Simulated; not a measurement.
**AlPO4 (P3_121):Al_P, thermodynamic levels from a 72-atom cell**

Charge states of Al_P in AlPO4 (P3_121), set against the band edges. Model: a cell of 72 host atoms with 1 P taken out and 1 Al put in.

Method: place-levels on PBEsol runs: charge-transition levels and formation energies with image-charge correction and potential alignment at the atomic sites.

### 1. The structure

The cell holds 72 atoms: 13 Al, 11 P and 48 O. Cell: a = 9.958 Å, b = 9.958 Å, c = 11.022 Å, α = 90.0°, β = 90.0°, γ = 120.0°. It derives from AlPO4 (space group P3_121). Nearest the centre at fractional (0.266, 0.266, 0.500): Al6 at 0.00 Å, O10 at 1.54 Å, O8 at 1.54 Å, O13 at 1.54 Å, O18 at 1.54 Å, Al1 at 3.11 Å, Al2 at 3.11 Å, Al38 at 3.11 Å.

Screening for the image-charge correction: ε∞ = (2.41, 2.41, 2.45), ε0 = 4.71, from a response run on this crystal (DFPT, PBEsol) at that run's own cell.

The cell's shortest repeat is 10.0 Å.

### 2. The runs of each charge state

Levels follow from differences of total energies between charge states, each relaxed by itself.

Each atom starts 0.05 Å or so off its site in a random direction: a symmetric start keeps its symmetry, and would miss off-centre moves and Jahn–Teller distortions. Forces are taken at one point at (¼, ¼, ¼). The cell holds 2 electrons more than the neutral one, with a uniform background that keeps it neutral on the whole.

The sampling was tested on the host first: at the k-points planned (1x1x1 shifted 0.25 0.25 0.25) its energy lies 0.000 eV an atom from the dense-mesh value, under the bound of 0.02 eV set for this test; that bounds the host's error, not the defect's.

One of the inputs; charge, spin and start change from state to state.

File qm2.relax/input.yaml:

```yaml
crystal:
  lattice:
    - [9.957685, 6.0e-08, 0.0]
    - [-4.97884255, 8.62360814, 0.0]
    - [0.0, 0.0, 11.02217119]
  atoms:
    - { symbol: Al, position: [0.23358586, 0.0, 0.33333333] }
    - { symbol: Al, position: [0.0, 0.23358586, 0.66666667] }
[... 3 atom lines left out ...]
    - { symbol: Al, position: [0.26633973, 0.26633973, 0.5] }
[... 1 atom line left out ...]
    - { symbol: O, position: [0.29277041, 0.42141772, 0.44953416] }
    - { symbol: O, position: [0.07858228, 0.37135269, 0.78286749] }
    - { symbol: O, position: [0.42141772, 0.29277041, 0.55046584] }
    - { symbol: O, position: [0.37135269, 0.07858228, 0.21713251] }
[... 1 atom line left out ...]
    - { symbol: O, position: [0.20768201, 0.14553231, 0.3975139] }
    - { symbol: O, position: [0.35446769, 0.0621497, 0.73084723] }
[... 1 atom line left out ...]
    - { symbol: O, position: [0.0621497, 0.35446769, 0.26915277] }
[... 1 atom line left out ...]
    - { symbol: O, position: [0.14553231, 0.20768201, 0.6024861] }
    - { symbol: Al, position: [0.23358586, 0.5, 0.33333333] }
[... 6 atom lines left out ...]
    - { symbol: O, position: [0.29277041, 0.92141772, 0.44953416] }
[... 2 atom lines left out ...]
    - { symbol: O, position: [0.37135269, 0.57858228, 0.21713251] }
[... 2 atom lines left out ...]
    - { symbol: O, position: [0.35446769, 0.5621497, 0.73084723] }
[... 5 atom lines left out ...]
    - { symbol: Al, position: [0.5, 0.23358586, 0.66666667] }
[... 6 atom lines left out ...]
    - { symbol: O, position: [0.57858228, 0.37135269, 0.78286749] }
    - { symbol: O, position: [0.92141772, 0.29277041, 0.55046584] }
[... 5 atom lines left out ...]
    - { symbol: O, position: [0.5621497, 0.35446769, 0.26915277] }
[... 1 atom line left out ...]
    - { symbol: O, position: [0.64553231, 0.20768201, 0.6024861] }
[... 17 atom lines left out ...]
    - { symbol: O, position: [0.64553231, 0.70768201, 0.6024861] }
  host:
    repeats: [2, 2, 1]
    atoms:
      - { symbol: Al, position: [0.46717172, 0.0, 0.33333333] }
      - { symbol: Al, position: [0.0, 0.46717172, 0.66666667] }
      # ... 16 more atoms of the perfect host
total_charge: -2
basis:
  ecutwfc: 420
  xc_grid: 2
hamiltonian:
  xc: pbesol
kpoints:
  mp_grid: { grid: [1, 1, 1], shift: [0.25, 0.25, 0.25] }
scf:
  occupations: { method: fixed }
  max_iter: 60
output:
  forces: true
  charged_corrections:
    epsilon: [2.41, 2.41, 2.45]
    static_epsilon: 4.71
    defect_position: [0.26634, 0.26634, 0.5]
relax:
  f_tol: 0.02
  max_steps: 80
  random_displacement: { amplitude: 0.05, seed: 2734 }
checkpoint:
  write: "../qm2.relax.run"
  compress: false
  write_wavefunctions: true
  write_every: 100000
```

Run with:

```bash
$ dft run input.yaml --threads 4 --pin off --max-ram 7536MiB --backend cpu --events-out ev --progress --plain --runs-dir out
```

The relaxed structure is kept and the sampling changed to a 2×2×2 shifted mesh.

The run of this state that the levels use, under PBEsol:

File qm2.point/input.yaml:

```yaml
crystal:
  checkpoint: "../qm2.relax.run"
  host: checkpoint
total_charge: -2
basis:
  ecutwfc: 420
  xc_grid: 2
hamiltonian:
  xc: pbesol
kpoints:
  mp_grid: { grid: [2, 2, 2], shift: [0.5, 0.5, 0.5] }
scf:
  occupations: { method: fermi_dirac, width: 0.01 }
  max_iter: 60
output:
  forces: true
  eigenvalues: true
  charged_corrections:
    epsilon: [2.41, 2.41, 2.45]
    static_epsilon: 4.71
    defect_position: [0.26634, 0.26634, 0.5]
  eigenstates: { localisation: true }
  populations: true
checkpoint:
  read: "../qm2.relax.run"
  write: "../qm2.point.run"
  compress: false
  write_wavefunctions: false
  write_every: 100000
```

Relaxations under PBEsol at one point at (¼, ¼, ¼); times on 4 threads of Arm Neoverse V1, shared host:

| charge | moment (μB) | occupations | outcome | steps | largest displacement against the far atoms (Å) | time |
| --- | --- | --- | --- | --- | --- | --- |
| −2 | 0 | fixed | converged | 7 | 0.46 | 77 s |
| −1 | 1 | fixed | converged | 7 | 0.38 | 3.6 min |
| 0 | 0 | fixed | not converged | - | - | 36 s |
| 0 | 0 | fermi-dirac | converged | 6 | 0.31 | 1.9 min |
| 0 | 2 | fixed | converged | 7 | 0.31 | 4.1 min |

Single points under PBEsol at a 2×2×2 shifted mesh; times on 4 threads of Arm Neoverse V1, shared host:

| charge | moment (μB) | occupations | outcome | time |
| --- | --- | --- | --- | --- |
| −2 | 0 | fermi-dirac | converged | 75 s |
| −1 | 1 | fermi-dirac | converged | 3.1 min |
| 0 | 0 | fermi-dirac | converged | 2.1 min |
| 0 | 2 | fermi-dirac | converged | 3.2 min |

Distances (Å) from Al6 to the nearest atoms after relaxation with PBEsol:

| charge | moment (μB) | 1. | 2. | 3. | 4. | 5. | 6. |
| --- | --- | --- | --- | --- | --- | --- | --- |
| −2 | 0 | O 1.75 | O 1.75 | O 1.75 | O 1.75 | Al 3.05 | Al 3.05 |
| −1 | 1 | O 1.73 | O 1.73 | O 1.75 | O 1.75 | Al 3.12 | Al 3.12 |
| 0 | 0 | O 1.73 | O 1.73 | O 1.74 | O 1.74 | Al 3.18 | Al 3.19 |
| 0 | 2 | O 1.72 | O 1.72 | O 1.74 | O 1.74 | Al 3.20 | Al 3.20 |

### 3. Placing the levels, PBEsol

A charged cell interacts with its images and the background, and its potential has another zero than the host's. place-levels removes the first by a point-charge model, screened by the static dielectric constant since the ions have relaxed around the charge, and the second by comparing potentials at atoms far from the defect.

The host is a run of the defect-free crystal in the same cutoffs, grids and k-points, so that basis and sampling errors cancel in part in the differences. The host is run in a cell of 18 atoms on a matching mesh. Its band edges are searched through the zone by a band path, so the gap is smaller than, or equal to, that on the mesh. Chemical potentials are energies per atom of P (black phosphorus) and Al (fcc), run with the same functional and cutoff.

File levels.point.yaml:

```yaml
host:
  run: host.point.run
states: [qm2.point.run, qm1_M1.point.run, q0.point.run, q0_M2.point.run]
geometry_from:
  qm2.point.run: qm2.relax.run
  qm1_M1.point.run: qm1_M1.relax.run
  q0.point.run: q0.relax_smeared.run
  q0_M2.point.run: q0_M2.relax.run
  host.point.run: host.relax.run
chemical_potentials:
  P:
    energy: -740.035931
    dataset: <sha256 of the dataset>
  Al:
    energy: -524.553864
    dataset: <sha256 of the dataset>
epsilon: [2.41, 2.41, 2.45]
static_epsilon: 4.71
vertical:
  - { from: qm2.point.run, to: qm2.point_neutral.run }
  - { from: qm1_M1.point.run, to: qm1_M1.point_neutral.run }
```

Run with:

```bash
$ dft place-levels levels.point.yaml -- --threads 4 --pin off --max-ram 7536MiB
```

Numbers of over 12 decimals in the logs are rounded to 6 here.

What it wrote:

```text
[... repeated set-up lines and file paths are left out, and long positions are rounded to six places ...]
(0/-1) 0.932 eV above the valence edge, 4.732 eV under the conduction edge
(-1/-2) 2.540 eV above the valence edge, 3.124 eV under the conduction edge
formation energy of charge 0: +4.891 eV with the Fermi level at the valence edge
formation energy of charge -1: +5.823 eV with the Fermi level at the valence edge
formation energy of charge -2: +8.363 eV with the Fermi level at the valence edge
vertical -2 to 0: no energy, since no alignment is typed
  the change from vertical[0].from (qm2.point.run) to vertical[0].to (qm2.point_neutral.run): by its potential at epsilon [2.41, 2.41, 2.45] it stands at 0.266 0.266 0.500, with an rms radius of about 3.5 Å (1.8 1.8 2.4 Å across the planes of the cell's [...]
vertical -1 to 0: no energy, since no alignment is typed
  the change from vertical[1].from (qm1_M1.point.run) to vertical[1].to (qm1_M1.point_neutral.run): by its spins about the atoms it stands at 0.240 0.240 0.500, with an rms radius of about 2.3 Å (1.3 1.3 1.5 Å across the planes of the cell's vectors); [...]
  edges by pbesol, gap 5.664 eV; the host is sampled to repeats of 19.92 Å
  the defect's cells are sampled to repeats of 19.92 Å, like sampling
  charge 0: +0.000 eV for its dipole among its images, +0.000 omitted
  charge -1: -41942.4708 eV with its correction of +0.437 eV, at epsilon 4.71, aligned at sites: +0.0036 eV, mean over 31 atomic sites at or beyond 4.98 Å from the defect at [0.2663, 0.2663, 0.5000], with +0.005184 for the charge's moments and without [...]
  charge -2: -41937.9135 eV with its correction of +1.626 eV, at epsilon 4.71, aligned at sites: +0.0684 eV, mean over 31 atomic sites at or beyond 4.98 Å from the defect at [0.2663, 0.2663, 0.5000], with +0.006292 for the charge's moments and without [...]
  charge 0: states[2] (q0.point.run) stands 0.304 eV higher, with a moment of 0.00 μB against 2.00
  states[2] (q0.point.run): levels filled in part (TS 0.020 eV): its energy is of no whole electron's
  of states[3] (q0_M2.point.run): its displacements don't fall off away from the defect: farther atoms stand 0.071 Å off the host's places. [...]
  of states[1] (qm1_M1.point.run): its alignment with the host at atomic sites is doubtful: the mean over the far sites moves by -0.0759 eV from their farther parts to their nearer, more than 0.05 eV. [...]
  of states[0] (qm2.point.run): it parts from the run at its places by a charge that spreads by about 2.4 Å along one vector (1.9 Å or more is wide), by its potential at epsilon [2.41, 2.41, 2.45], taken for that of held ions (one typed too small widens it), [...]
  of states[2] (q0.point.run): its displacements don't fall off away from the defect: farther atoms stand 0.072 Å off the host's places. [...]
  of vertical[0].from (qm2.point.run): its displacements don't fall off away from the defect: farther atoms stand 0.073 Å off the host's places. [...]
  vertical[0].to (qm2.point_neutral.run): levels filled in part (TS 0.021 eV): its energy is of no whole electron's
  of vertical[0].to (qm2.point_neutral.run): its displacements don't fall off away from the defect: farther atoms stand 0.073 Å off the host's places. [...]
  of vertical[1].from (qm1_M1.point.run): its displacements don't fall off away from the defect: farther atoms stand 0.055 Å off the host's places. [...]
  vertical[1].to (qm1_M1.point_neutral.run): levels filled in part (TS 0.019 eV): its energy is of no whole electron's
  of vertical[1].to (qm1_M1.point_neutral.run): its displacements don't fall off away from the defect: farther atoms stand 0.055 Å off the host's places. [...]
```

Run time: 0.41 s. Hardware: 4 threads of Arm Neoverse V1, shared host.

Levels between the charges placed, in eV above the valence top:

```
        gap (eV)  (0/−1)  (−1/−2)
PBEsol      5.66    0.93     2.54
```

Corrections by state:

```
charge  moment (μB)  image terms and alignment (eV)  band filling (eV)  ε used  over the lowest of its charge, as the program ranks them, band filling apart (eV)
     0          2.0                           0.000                  -       -                                                                              0.000
    −1          1.0                           0.437                  -    4.71                                                                              0.000
    −2          0.0                           1.626                  -    4.71                                                                              0.000
     0          0.0                           0.000                  -       -                                                                              0.304
```

The charged structures listed were also run neutral, and place-levels reads from each pair, by the potential or the spins, how wide the charge is by which they differ; that can be the carrier of either run.

```csv
charge,rms radius (Å),spread where it is widest against the cell (Å),wide from (Å),reading
−1,2.3,1.27,1.49,narrow
−2,3.5,2.41,1.91,wide
```

The neutral runs of these pairs need not share the spin of the lowest neutral state, and very wide values only mean spread over the cell.

From the program's caveats on the states, each cut to its opening words:

- charge 0 (2 μB): its displacements don't fall off away from the defect: farther atoms stand 0.071 Å off the host's places
- charge −1 (1 μB): its alignment with the host at atomic sites is doubtful: the mean over the far sites moves by -0.0759 eV from their farther parts to their nearer, more than [...]
- charge −1 (1 μB): its displacements don't fall off away from the defect: farther atoms stand 0.055 Å off the host's places
- charge −2: it parts from the run at its places by a charge that spreads by about 2.4 Å along one vector (1.9 Å or more is wide), by its potential at epsilon [2.41, 2.41, [...]
- charge −2: its alignment with the host at atomic sites is doubtful: the mean over the far sites moves by -0.1456 eV from their farther parts to their nearer, more than [...]
- charge −2: its displacements don't fall off away from the defect: farther atoms stand 0.073 Å off the host's places
- charge 0: its displacements don't fall off away from the defect: farther atoms stand 0.072 Å off the host's places

Chemical potentials of the elements' reference phases, run alike. Formation energies (elemental references), with the Fermi level at the valence top and at the conduction bottom (gap 5.66 eV):

| charge | at valence top (eV) | at conduction bottom (eV) | correction included (eV) |
| --- | --- | --- | --- |
| 0 | 4.89 | 4.89 | 0.00 |
| −1 | 5.82 | 0.16 | 0.44 |
| −2 | 8.36 | -2.96 | 1.63 |

```
Fermi level (eV)  lowest formation energy (eV)
            0.00                          4.89
            0.51                          4.89
            1.03                          4.79
            1.54                          4.28
            2.06                          3.77
            2.57                          3.22
            3.09                          2.18
            3.61                          1.15
            4.12                          0.12
            4.63                         -0.91
            5.15                         -1.94
            5.66                         -2.96
```

### 4. Outcome

| Quantity | Value |
| --- | --- |
| gap of the host | 5.66 eV (PBEsol) |
| level (0/minus 1) | 0.93 eV above the valence top |
| level (minus 1/minus 2) | 2.54 eV above the valence top |
| lowest of the charges placed, just above the valence top (0.02 eV) | 0 |
| lowest of the charges placed, just below the conduction bottom (0.02 eV) | −2 |
| lowest formation energy at mid-gap of the charges run, elemental references | 2.70 eV |

In words: Of the charges placed (−2, −1 and 0), the lowest changes at 0.93 eV (0/−1) and 2.54 eV (−1/−2) above the valence top, in a gap of 5.66 eV. Charges above 0 and below −2 were not placed, so these runs say nothing of levels that involve them. States placed: 0 at 2 μB and 0 μB; −1 at 1 μB; −2 at 0 μB. Other spin states or structures, where not listed, weren't placed. Corrections reach 1.6 eV, so the cell is small for these charges and their levels are rough. The program doubts the alignment of potentials for at least one state, a sign that the cell is small. Keep in mind: PBEsol makes the gap too small and tends to spread out bound carriers; where a gas molecule sets a chemical potential or the host's formation energy, its binding is uncorrected.

[Logs are printed without paths, hosts, clocks, repeated set-up lines and the standing remarks that a program may print on its own settings, such as how far it seeks lower states.]

[Hosts, paths, dates, database ids (printed as entryN), source tags and the programs' standing remarks are cut or masked in the printed files.]

[Where a table of states has a column of steps, it counts the stored structures, which are thinned; the runs took as many ionic steps or more.]

[A defect's name tells the site on which it was built; relaxed atoms can leave that site.]

[For some hosts the program warned that the k-mesh of the response run may be too coarse for force constants and the static dielectric constant; such warnings are not shown here.]
